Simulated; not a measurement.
**CeAl3Cu (I4mm): electron–phonon coupling and resistivity**

How good a conductor is CeAl3Cu (I4mm) when only phonons scatter, and how much computing does the answer need?

Calculated with an electronic-structure code; DFT PBEsol, scalar-relativistic, plane waves, PAW, the trivalent lanthanide norm-conserving with 4f in the core; PAW set nc+soft_1.

**Measured values to reproduce.**

“Single crystal growth of CeTAl3 (T = Cu, Ag, Au, Pd and Pt)” (2016, arxiv:1604.03146) quotes from earlier work for CeCuAl3 (literature value): Sommerfeld coefficient γ (electronic specific heat coefficient) 140 mJ/(mol K²).

## Step 1: Starting point

Symmetry: I4mm, No. 107, tetragonal system. Conventional cell: a = 4.227 Å, b = 4.227 Å, c = 10.624 Å, α = 90.00°, β = 90.00°, γ = 90.00°. Ce has 12 Al at 3.14 to 3.40 Å and 4 Cu at 3.31 Å nearest. Nearest to Al lie 1 Cu at 2.39 Å and 4 Al at 2.70 Å and 4 Ce at 3.14 Å. Nearest to Al lie 2 Cu at 2.45 Å and 6 Al at 2.70 to 2.99 Å and 4 Ce at 3.39 to 3.40 Å. Nearest to Cu lie 5 Al at 2.39 to 2.45 Å and 4 Ce at 3.31 Å. Farther neighbours are not listed.

## Step 2: Relaxing cell and atoms

The structure is brought to rest under this functional.

Input file input.yaml:

```yaml
crystal:
  lattice:
    - [-2.1133248, 2.1133248, 5.31179503]
    - [2.1133248, -2.1133248, 5.31179503]
    - [2.1133248, 2.1133248, -5.31179503]
  atoms:
    - { symbol: Ce, position: [0.98403421, 0.98403421, 0.0] }
    - { symbol: Al, position: [0.39268783, 0.39268783, 0.0] }
    - { symbol: Al, position: [0.23473363, 0.73473363, 0.5] }
    - { symbol: Al, position: [0.73473363, 0.23473363, 0.5] }
    - { symbol: Cu, position: [0.61810068, 0.61810068, 0.0] }
kpoints:
  mp_grid: { grid: [8, 8, 8] }
hamiltonian:
  xc: pbesol
  pseudopotentials:
    kind: paw
    paw:
      Ce: "pseudopotentials/pbe/nc/lanthanide_3plus/Ce.nc.paw"
      folder: soft_1
    xc_functional: pbe
scf:
  occupations: { method: gaussian, width: 0.1 }
output:
  forces: true
  stress: true
  eigenvalues: true
relax:
  adjacent_minimum: "off"
  f_tol: 0.005
  max_steps: 80
  cell: { stress_tol: 0.05 }
```

The run is started by

```sh
$ dft run input.yaml --threads 8 --pin off --max-ram 20480MiB --backend cpu --events-out ev --progress --plain --runs-dir out
```

Numbers of over 12 decimals in the logs are rounded to 6 here.

Output:

```text
basis.fft_grid_basis auto: the FFT boxes are laid along the combinations [[1, 0, 1], [0, 1, 1], [0, 0, 1]] of the cell's own vectors, 4.227, 4.227 and 6.095 Å long. The dense box has 36×36×54 points. Along the cell's own vectors, as sized, it would have 54×54×54, 2.25 times as many. Of the 8 symmetry operations that the crystal satisfies within crystal.symmetry.tolerance (time reversal apart; of a slab, those that ke [...]
Ce: read from a norm-conserving record beside PAW files; such a site has no one-centre terms, and under a hybrid no exact exchange with its core (scaled_semilocal), whatever hamiltonian.pseudopotentials.frozen_core_exchange says
Engine: dft, aarch64-unknown-linux-gnu
Pseudopotentials: kind: paw
Pseudopotential: Ce, nc, valence charge 11, recommended cutoff 653.07327 eV (normal), <dir>
Pseudopotential: Al, paw, valence charge 3, recommended cutoff 420 eV (normal), soft_1/Al.paw
Pseudopotential: Cu, paw, valence charge 19, recommended cutoff 420 eV (normal), soft_1/Cu.paw
Functional definition: PBEsol
  exchange = pbesol_x
  correlation = pbesol_c
Crystal: 5 atoms, lattice volume = 94.893 Å³
Basis set: ecut = 653.07327 eV, 3591 PW (Γ), FFT grids on a1+a3, a2+a3, a3, exchange–correlation on 72×72×108 points (8 copies of the dense FFT grid, shifted against one another)
Bands: 25, of which v1, the nominal top of the filled ones, is band 20 counted from 1 (19 counted from 0)
Symmetry: 8 space group operations
Space group: I4mm (ITA 107), of the structure as read, at distance tolerance 4.6e-5 Å
k-points: 59 of 512 (time reversal used)
Non-local potential: Ce, projectors of the file, l = 0: 2, l = 1: 2, l = 2: 2, l = 3: 1
Non-local potential: Al, projectors of the file, l = 0: 2, l = 1: 2, l = 2: 1
Non-local potential: Cu, projectors of the file, l = 0: 3, l = 1: 2, l = 2: 3, l = 3: 1
PAW form: soft (Blöchl's): semilocal exchange-correlation on the pseudo side does not see the compensation charge
PAW frozen core: Al, regenerated for the run's functional, and the local potential with it (the file was generated under x = pbe(κ = 0.804, μ = 0.219515), c = pbe(β = 0.066725))
PAW frozen core: Cu, regenerated for the run's functional, and the local potential with it (the file was generated under x = pbe(κ = 0.804, μ = 0.219515), c = pbe(β = 0.066725))
PAW one-centre angular grid: Al, 110 points (default); XC on 64 Gauss nodes
PAW one-centre angular grid: Cu, 590 points (default); XC on 64 Gauss nodes
Initial density: superposition of atomic densities (chi_scale 0.1, normalization cell, long waves kept (reshape's long-wave potential 0.00 eV rms))
Initial wavefunctions: pseudopotential atomic-orbital guess
Functional: x = pbesol(κ = 0.804, μ = 0.123457), c = pbesol(β = 0.046)
SCF iter   1: F=—  HF=-9153.821589 eV  |F-HF|=—  |Δ(HF+E_count)|=         —  Δρ=7.50e-1  dr2=4.71e2  ethr=3.10e-3  ⟨swp⟩=6.2  Hψ=6795  notcnv=0
preconditioner: auto → Kerker (q_TF=auto, 2.353 Å⁻¹)  [metal: Δε(μ)=0.014 eV  Ē_g=8.348 eV  σ=0.100 eV  W_gap=0.08  n_scr=22 (ndim 8)  ℏωp=20.5 eV  f_vac=0.000  D(μ)=6.34/eV (n_scr^D=76)]
SCF iter   2: F=—  HF=-9139.014062 eV  |F-HF|=—  |Δ(HF+E_count)|=    1.48e1  Δρ=2.73e-1  dr2=6.33e1  ethr=3.10e-3  ⟨swp⟩=4.9  Hψ=4448  notcnv=0  defer=20
SCF iter   3: F=—  HF=-9136.388002 eV  |F-HF|=—  |Δ(HF+E_count)|=    2.63e0  Δρ=1.01e-1  dr2=1.08e1  ethr=3.10e-3  ⟨swp⟩=3.0  Hψ=2851  notcnv=0  defer=53
SCF iter   4: F=—  HF=-9135.748982 eV  |F-HF|=—  |Δ(HF+E_count)|=   6.39e-1  Δρ=5.39e-2  dr2=3.16e0  ethr=3.10e-3  ⟨swp⟩=2.5  Hψ=2558  notcnv=0  defer=62
SCF iter   5: F=—  HF=-9135.549948 eV  |F-HF|=—  |Δ(HF+E_count)|=   1.99e-1  Δρ=3.57e-2  dr2=1.48e0  ethr=3.10e-3  ⟨swp⟩=1.9  Hψ=1578  notcnv=0  defer=63
SCF iter   6: F=—  HF=-9135.392220 eV  |F-HF|=—  |Δ(HF+E_count)|=   1.58e-1  Δρ=1.84e-2  dr2=3.49e-1  ethr=3.10e-3  ⟨swp⟩=2.0  Hψ=2164  notcnv=0  defer=65
SCF iter   7: F=—  HF=-9135.350649 eV  |F-HF|=—  |Δ(HF+E_count)|=   4.16e-2  Δρ=6.33e-3  dr2=3.59e-2  ethr=8.96e-4  ⟨swp⟩=2.3  Hψ=1842  notcnv=0  defer=65
SCF iter   8: F=—  HF=-9135.346608 eV  |F-HF|=—  |Δ(HF+E_count)|=   4.04e-3  Δρ=9.43e-4  dr2=9.06e-4  ethr=9.21e-5  ⟨swp⟩=2.1  Hψ=2311  notcnv=0  defer=64
SCF iter   9: F=—  HF=-9135.346606 eV  |F-HF|=—  |Δ(HF+E_count)|=   2.02e-6  Δρ=7.36e-4  dr2=4.93e-4  ethr=2.32e-6  ⟨swp⟩=2.4  Hψ=2001  notcnv=0  defer=64
SCF iter  10: F=—  HF=-9135.346540 eV  |F-HF|=—  |Δ(HF+E_count)|=   6.64e-5  Δρ=2.19e-4  dr2=4.20e-5  ethr=1.27e-6  ⟨swp⟩=1.5  Hψ=1604  notcnv=0  defer=64
SCF iter  11: F=—  HF=-9135.346578 eV  |F-HF|=—  |Δ(HF+E_count)|=   3.81e-5  Δρ=2.29e-5  dr2=3.89e-7  ethr=1.08e-7  ⟨swp⟩=2.0  Hψ=1776  notcnv=0  defer=64
SCF iter  12: F=—  HF=-9135.346578 eV  |F-HF|=—  |Δ(HF+E_count)|=   7.89e-8  Δρ=1.15e-5  dr2=1.15e-7  ethr=2.56e-10  ⟨swp⟩=11.7  Hψ=8210  notcnv=0
SCF iter  13: F=-9135.346578 eV  HF=-9135.346578 eV  |F-HF|=6.15e-9  |Δ(HF+E_count)|=   1.57e-8  Δρ=2.73e-6  dr2=6.75e-9  ethr=2.56e-10  ⟨swp⟩=3.7  Hψ=4117  notcnv=0
SCF 1 converged in 13 iterations: F = -9135.346578 eV  dr2 = 6.75e-9
  greatest PAW one-centre occupation: 1.000 electrons in one spin orbital (limit 2), on the Cu atom at site 4 (counted from 0), in its partial waves of l = 0
relax step   1: F+E_penalty+E_count = -9135.34657810 eV  Δ(F+E_penalty+E_count) = +0.000e0 eV  max|allowed force component| = 1.644e-1 eV/Å  Δτ_max = 0.0000 Å  P = +0.084 GPa  Ω = 94.893 Å³  (13 SCF iters, dr2 threshold 1.00e-7 eV, accepted)
Crystal: 5 atoms, lattice volume = 95.147 Å³
Basis set: ecut = 653.07327 eV, 3599 PW (Γ), FFT grids on a1+a3, a2+a3, a3, exchange–correlation on 72×72×108 points (8 copies of the dense FFT grid, shifted against one another)
Initial density: handed on by an earlier stage of this run
Initial wavefunctions: those handed on with the density
iter 1 solved again at ethr=5.28e-5 eV; its pass at ethr=3.10e-3 eV (dr2=2.06e-2 eV) is discarded
SCF iter   1: F=—  HF=-9135.354029 eV  |F-HF|=—  |Δ(HF+E_count)|=         —  Δρ=2.44e-3  dr2=2.08e-2  ethr=5.28e-5  ⟨swp⟩=1.0  Hψ=6843  notcnv=0
preconditioner: auto → Kerker (q_TF=auto, 2.351 Å⁻¹)  [metal: Δε(μ)=0.013 eV  Ē_g=8.864 eV  σ=0.100 eV  W_gap=0.07  n_scr=22 (ndim 8)  ℏωp=20.5 eV  f_vac=0.000  D(μ)=0.97/eV (n_scr^D=2)]
SCF iter   2: F=—  HF=-9135.351176 eV  |F-HF|=—  |Δ(HF+E_count)|=   2.85e-3  Δρ=1.91e-3  dr2=8.70e-3  ethr=5.28e-5  ⟨swp⟩=1.1  Hψ=1478  notcnv=0
SCF iter   3: F=—  HF=-9135.351801 eV  |F-HF|=—  |Δ(HF+E_count)|=   6.25e-4  Δρ=4.54e-3  dr2=1.51e-2  ethr=2.23e-5  ⟨swp⟩=2.0  Hψ=2549  notcnv=0
SCF iter   4: F=—  HF=-9135.348714 eV  |F-HF|=—  |Δ(HF+E_count)|=   3.09e-3  Δρ=4.01e-4  dr2=1.26e-4  ethr=2.23e-5  ⟨swp⟩=2.1  Hψ=2106  notcnv=0
SCF iter   5: F=—  HF=-9135.348733 eV  |F-HF|=—  |Δ(HF+E_count)|=   1.84e-5  Δρ=1.04e-4  dr2=1.25e-5  ethr=3.23e-7  ⟨swp⟩=2.5  Hψ=2741  notcnv=0
SCF iter   6: F=—  HF=-9135.348730 eV  |F-HF|=—  |Δ(HF+E_count)|=   2.90e-6  Δρ=3.42e-5  dr2=6.75e-7  ethr=3.22e-8  ⟨swp⟩=2.1  Hψ=2090  notcnv=0
SCF iter   7: F=-9135.348730 eV  HF=-9135.348730 eV  |F-HF|=1.02e-7  |Δ(HF+E_count)|=   3.49e-7  Δρ=2.15e-5  dr2=3.21e-7  ethr=1.28e-9  ⟨swp⟩=6.7  Hψ=7002  notcnv=0
SCF 2 converged in 7 iterations: F = -9135.348730 eV  dr2 = 3.21e-7
relax step   2: F+E_penalty+E_count = -9135.34873004 eV  Δ(F+E_penalty+E_count) = -2.152e-3 eV  max|allowed force component| = 9.680e-2 eV/Å  Δτ_max = 0.0415 Å  P = -0.152 GPa  Ω = 95.147 Å³  energy of the carried Pulay correction = -4.546e-6 eV  (7 SCF iters, dr2 threshold 5.00e-7 eV, accepted)
Crystal: 5 atoms, lattice volume = 95.000 Å³
iter 1 solved again at ethr=7.76e-6 eV; its pass at ethr=3.10e-3 eV (dr2=3.03e-3 eV) is discarded
SCF iter   1: F=—  HF=-9135.350572 eV  |F-HF|=—  |Δ(HF+E_count)|=         —  Δρ=1.03e-3  dr2=3.04e-3  ethr=7.76e-6  ⟨swp⟩=1.6  Hψ=6768  notcnv=0
preconditioner: auto → Kerker (q_TF=auto, 2.352 Å⁻¹)  [metal: Δε(μ)=0.011 eV  Ē_g=8.841 eV  σ=0.100 eV  W_gap=0.06  n_scr=22 (ndim 8)  ℏωp=20.5 eV  f_vac=0.000  D(μ)=0.95/eV (n_scr^D=2)]
SCF iter   2: F=—  HF=-9135.350196 eV  |F-HF|=—  |Δ(HF+E_count)|=   3.77e-4  Δρ=8.81e-4  dr2=1.26e-3  ethr=7.76e-6  ⟨swp⟩=2.1  Hψ=1759  notcnv=0
SCF iter   3: F=—  HF=-9135.350109 eV  |F-HF|=—  |Δ(HF+E_count)|=   8.68e-5  Δρ=1.14e-3  dr2=1.35e-3  ethr=3.22e-6  ⟨swp⟩=2.3  Hψ=2317  notcnv=0
SCF iter   4: F=—  HF=-9135.349832 eV  |F-HF|=—  |Δ(HF+E_count)|=   2.77e-4  Δρ=1.90e-4  dr2=2.83e-5  ethr=3.22e-6  ⟨swp⟩=2.0  Hψ=1970  notcnv=0
SCF iter   5: F=—  HF=-9135.349872 eV  |F-HF|=—  |Δ(HF+E_count)|=   3.98e-5  Δρ=4.42e-5  dr2=1.20e-6  ethr=7.26e-8  ⟨swp⟩=2.3  Hψ=2278  notcnv=0
SCF iter   6: F=-9135.349872 eV  HF=-9135.349872 eV  |F-HF|=5.26e-8  |Δ(HF+E_count)|=   1.11e-7  Δρ=2.30e-5  dr2=2.61e-7  ethr=1.28e-9  ⟨swp⟩=6.1  Hψ=6892  notcnv=0
SCF 3 converged in 6 iterations: F = -9135.349872 eV  dr2 = 2.61e-7
relax step   3: F+E_penalty+E_count = -9135.34987203 eV  Δ(F+E_penalty+E_count) = -1.142e-3 eV  max|allowed force component| = 8.810e-3 eV/Å  Δτ_max = 0.0155 Å  P = -0.024 GPa  Ω = 95.000 Å³  energy of the carried Pulay correction = -1.918e-6 eV  (6 SCF iters, dr2 threshold 5.00e-7 eV, accepted)
[...]
relax step   4: F+E_penalty+E_count = -9135.34984845 eV  Δ(F+E_penalty+E_count) = +2.358e-5 eV  max|allowed force component| = 2.552e-2 eV/Å  Δτ_max = 0.0034 Å  P = +0.014 GPa  Ω = 94.963 Å³  energy of the carried Pulay correction = -1.261e-6 eV  (7 SCF iters, dr2 threshold 6.43e-9 eV, rejected (line search))
[...]
relax step   5: F+E_penalty+E_count = -9135.34988789 eV  Δ(F+E_penalty+E_count) = -1.585e-5 eV  max|allowed force component| = 2.401e-3 eV/Å  Δτ_max = 0.0013 Å  P = -0.002 GPa  Ω = 94.978 Å³  energy of the carried Pulay correction = -1.529e-6 eV  (9 SCF iters, accepted)
Initial wavefunctions: pseudopotential atomic-orbital guess (no wavefunctions were taken with the density)
iter 1 solved again at ethr=1.34e-7 eV; its pass at ethr=3.10e-3 eV (dr2=5.23e-5 eV) is discarded
SCF iter   1: F=—  HF=-9135.349851 eV  |F-HF|=—  |Δ(HF+E_count)|=         —  Δρ=4.54e-5  dr2=2.60e-8  ethr=1.34e-7  ⟨swp⟩=3.0  Hψ=10953  notcnv=0
preconditioner: auto → Kerker (q_TF=auto, 2.352 Å⁻¹)  [metal: Δε(μ)=0.013 eV  Ē_g=8.852 eV  σ=0.100 eV  W_gap=0.07  n_scr=22 (ndim 8)  ℏωp=20.5 eV  f_vac=0.000  D(μ)=0.96/eV (n_scr^D=2)]
SCF iter   2: F=—  HF=-9135.349890 eV  |F-HF|=—  |Δ(HF+E_count)|=   3.85e-5  Δρ=2.29e-5  dr2=6.80e-9  ethr=6.66e-11  ⟨swp⟩=3.0  Hψ=3173  notcnv=0
SCF iter   3: F=—  HF=-9135.349889 eV  |F-HF|=—  |Δ(HF+E_count)|=   4.66e-7  Δρ=4.48e-6  dr2=1.17e-8  ethr=1.74e-11  ⟨swp⟩=2.0  Hψ=2536  notcnv=0  recentre
SCF iter   4: F=—  HF=-9135.349889 eV  |F-HF|=—  |Δ(HF+E_count)|=   2.79e-9  Δρ=4.10e-7  dr2=1.02e-10  ethr=1.74e-11  ⟨swp⟩=2.0  Hψ=1931  notcnv=0
SCF iter   5: F=-9135.349889 eV  HF=-9135.349889 eV  |F-HF|=1.82e-12  |Δ(HF+E_count)|=  1.09e-11  Δρ=4.27e-8  dr2=7.52e-13  ethr=1.00e-12  ⟨swp⟩=4.4  Hψ=4957  notcnv=0
SCF 6 converged in 5 iterations: F = -9135.349889 eV  dr2 = 7.52e-13
relax step   6: F+E_penalty+E_count = -9135.34988919 eV  Δ(F+E_penalty+E_count) = -1.306e-6 eV  max|allowed force component| = 2.400e-3 eV/Å  Δτ_max = 0.0000 Å  P = -0.002 GPa  Ω = 94.978 Å³  stress off target by 5.45e-3 GPa  SCF on the basis re-selected at this cell (its energy is not comparable with the rows above)  (5 SCF iters)
basis re-selected at this cell: Δ(F+E_penalty+E_count) = -1.306e-6 eV, ΔP = +0.000 GPa vs the last step (what re-selecting the basis moved, of the pressure what is left beyond the Pulay correction that the steps carried, after the strain that the cell walked since its last selection, with what the two solves' SCF thresholds leave and, on support functions, any second-order correction that the steps lacked; it is no m [...]
SCF converged after 5 iterations
Free energy (F): -9135.349889 eV
Harris-Foulkes:  -9135.349889 eV  (|F-HF|=1.82e-12)
Internal energy: -9135.345096 eV  (E = F + TS)
E sigma→0 (E₀):  -9135.347493 eV
Entropy (-TS):   -0.004793 eV (-0.959 meV/atom)
Fermi energy:    9.952649 eV
--- Per-component energies (eV) ---
  E_band       = -509.776929
  E_kinetic    = 557.917165
  E_local      = -7138.076743  (includes V_loc(G=0)·N_el)
  E_nonlocal   = 981.991458
  E_hartree    = 3091.121763
  E_xc         = -401.810679
  E_vxc        = -348.414061  (∫ρ·V_xc dr)
  E_paw        = -3146.278807  (= ΣΔE_a)
  E_vpaw       = -745.438566  (= ΣTr[D̂ρ^β])
  E_aug_tail   = 0.000361  (compensation charges beyond the density's cutoff)
  E_ewald      = -3080.473235
  E_core_change = 0.263620  (= ΣΔE_core)
  E_smearing   = -0.004793  (= −TS)
  E_closure    = -0.000000  (closes the sum)
  Σ components = -9135.349889   (vs F -9135.349889, Δ=0.00e0)
--- Forces (eV/Å), atoms counted from 1 ---
  atom   1  Ce     0.00000000     0.00000000    -0.00020131
  atom   2  Al     0.00000000    -0.00000000    -0.00087020
  atom   3  Al    -0.00000000     0.00000000    -0.00066464
  atom   4  Al     0.00000000    -0.00000000    -0.00066464
  atom   5  Cu    -0.00000000     0.00000000     0.00240042
  max |Σ_I F_I| component: 3.63e-7 eV/Å
--- Stress (GPa, compression-positive) ---
       -0.000093      -0.000000       0.000000
       -0.000000      -0.000093      -0.000000
        0.000000      -0.000000      -0.005450
  P = ⅓ Tr σ = -0.0019 GPa (-0.019 kbar)
--- Band table (eV; the first three rows and the last of 59) ---
  k-point 0: bands = [... 16 lower, 8.4852, 8.4852, 9.0337, 10.8643, 11.8304, 11.9176, 11.9176, 12.7413, ... 1 higher]
  k-point 1: bands = [... 16 lower, 7.7002, 8.7974, 9.2881, 10.1577, 11.6603, 12.0172, 12.6261, 13.5245, ... 1 higher]
  k-point 2: bands = [... 16 lower, 7.1497, 8.6514, 8.9180, 9.0715, 12.3147, 12.8348, 13.3763, 13.4318, ... 1 higher]
  k-point 58: bands = [... 16 lower, 8.8519, 8.8519, 10.0569, 10.9001, 11.0381, 11.0381, 12.8444, 13.0293, ... 1 higher]
--- Relaxed structure (5 steps of the walk, 4 accepted, 1 SCFs on fresh bases) ---
  F+E_penalty+E_count = -9135.34988919 eV   max|allowed force component| = 2.400e-3 eV/Å   (the final SCF, on the basis selected at the relaxed cell)
  cell:  # Å, volume = 94.9782 Å³
    - [-2.115839, 2.115839, 5.303946]
    - [2.115839, -2.115839, 5.303946]
    - [2.115839, 2.115839, -5.303946]
  atoms:
    - { symbol: Ce, position: [0.986369, 0.986369, 0] }
    - { symbol: Al, position: [0.392579, 0.392579, 0] }
    - { symbol: Al, position: [0.233760, 0.733760, 0.500000] }
    - { symbol: Al, position: [0.733760, 0.233760, 0.500000] }
    - { symbol: Cu, position: [0.617823, 0.617823, 0] }
```

Elapsed: 23 s, on 8 threads of Arm Neoverse V1, shared host; peak memory 0.7 GiB.

The files freeze the 4f shell of Ce into the core, so its moment is left out.

Relaxation path:

| step | energy less that of the first step (eV) | largest force component (eV/Å) | pressure (GPa) | volume (Å³) |
| --- | --- | --- | --- | --- |
| 1 | 0.0000 | 0.1644 | 0.08 | 94.89 |
| 2 | -0.0022 | 0.0968 | -0.15 | 95.15 |
| 3 | -0.0033 | 0.0088 | -0.02 | 95.00 |
| 4 | -0.0033 | 0.0255 | 0.01 | 94.96 |
| 5 | -0.0033 | 0.0024 | 0.00 | 94.98 |
| 6* | -0.0033 | 0.0024 | 0.00 | 94.98 |

Relaxation steps marked * repeat the geometry before them on a plane-wave basis chosen anew for their cell, so energy and pressure can jump there. Relaxation step 4 was tried and not accepted.

Forces are held to the 8 operations that the run works with; a distortion that breaks them can't arise in this run.

| conventional cell, symmetrised | before | after | change |
| --- | --- | --- | --- |
| a (Å) | 4.227 | 4.232 | +0.1 % |
| b (Å) | 4.227 | 4.232 | +0.1 % |
| c (Å) | 10.624 | 10.608 | -0.1 % |
| volume (Å³/atom) | 18.98 | 19.00 | +0.1 % |

The atoms that moved most (Å, as changes of fractional coordinates times the final cell):

| atom | dx | dy | dz | length |
| --- | --- | --- | --- | --- |
| Ce1 | 0.000 | 0.000 | 0.025 | 0.025 |
| Al3 | 0.000 | 0.000 | -0.010 | 0.010 |
| Al4 | 0.000 | 0.000 | -0.010 | 0.010 |

Final coordinates:

```xyz
5
Lattice="-2.1158 2.1158 5.3039 2.1158 -2.1158 5.3039 2.1158 2.1158 -5.3039" Properties=species:S:1:pos:R:3 pbc="T T T"
Ce    0.0000    0.0000   10.4633
Al    0.0000    0.0000    4.1644
Al    2.1158    0.0000    2.4797
Al    0.0000    2.1158    2.4797
Cu    0.0000    0.0000    6.5538
```

Numbers from this step:

```
pressure          : -0.001879 GPa
volume per atom   : 19.00 Å³/atom
metallic on mesh  : yes
gap on the k-mesh : 0 eV
```

The largest force is now 0.0024 eV/Å and the largest stress component 0.0055 GPa.

(Part 1 of 3 ends here.)

[Logs are printed without paths, hosts, clocks, repeated set-up lines and the standing remarks that a program may print on its own settings, such as how far it seeks lower states.]

[Hosts, paths, dates, database ids (printed as entryN), source tags and the programs' standing remarks are cut or masked in the printed files.]
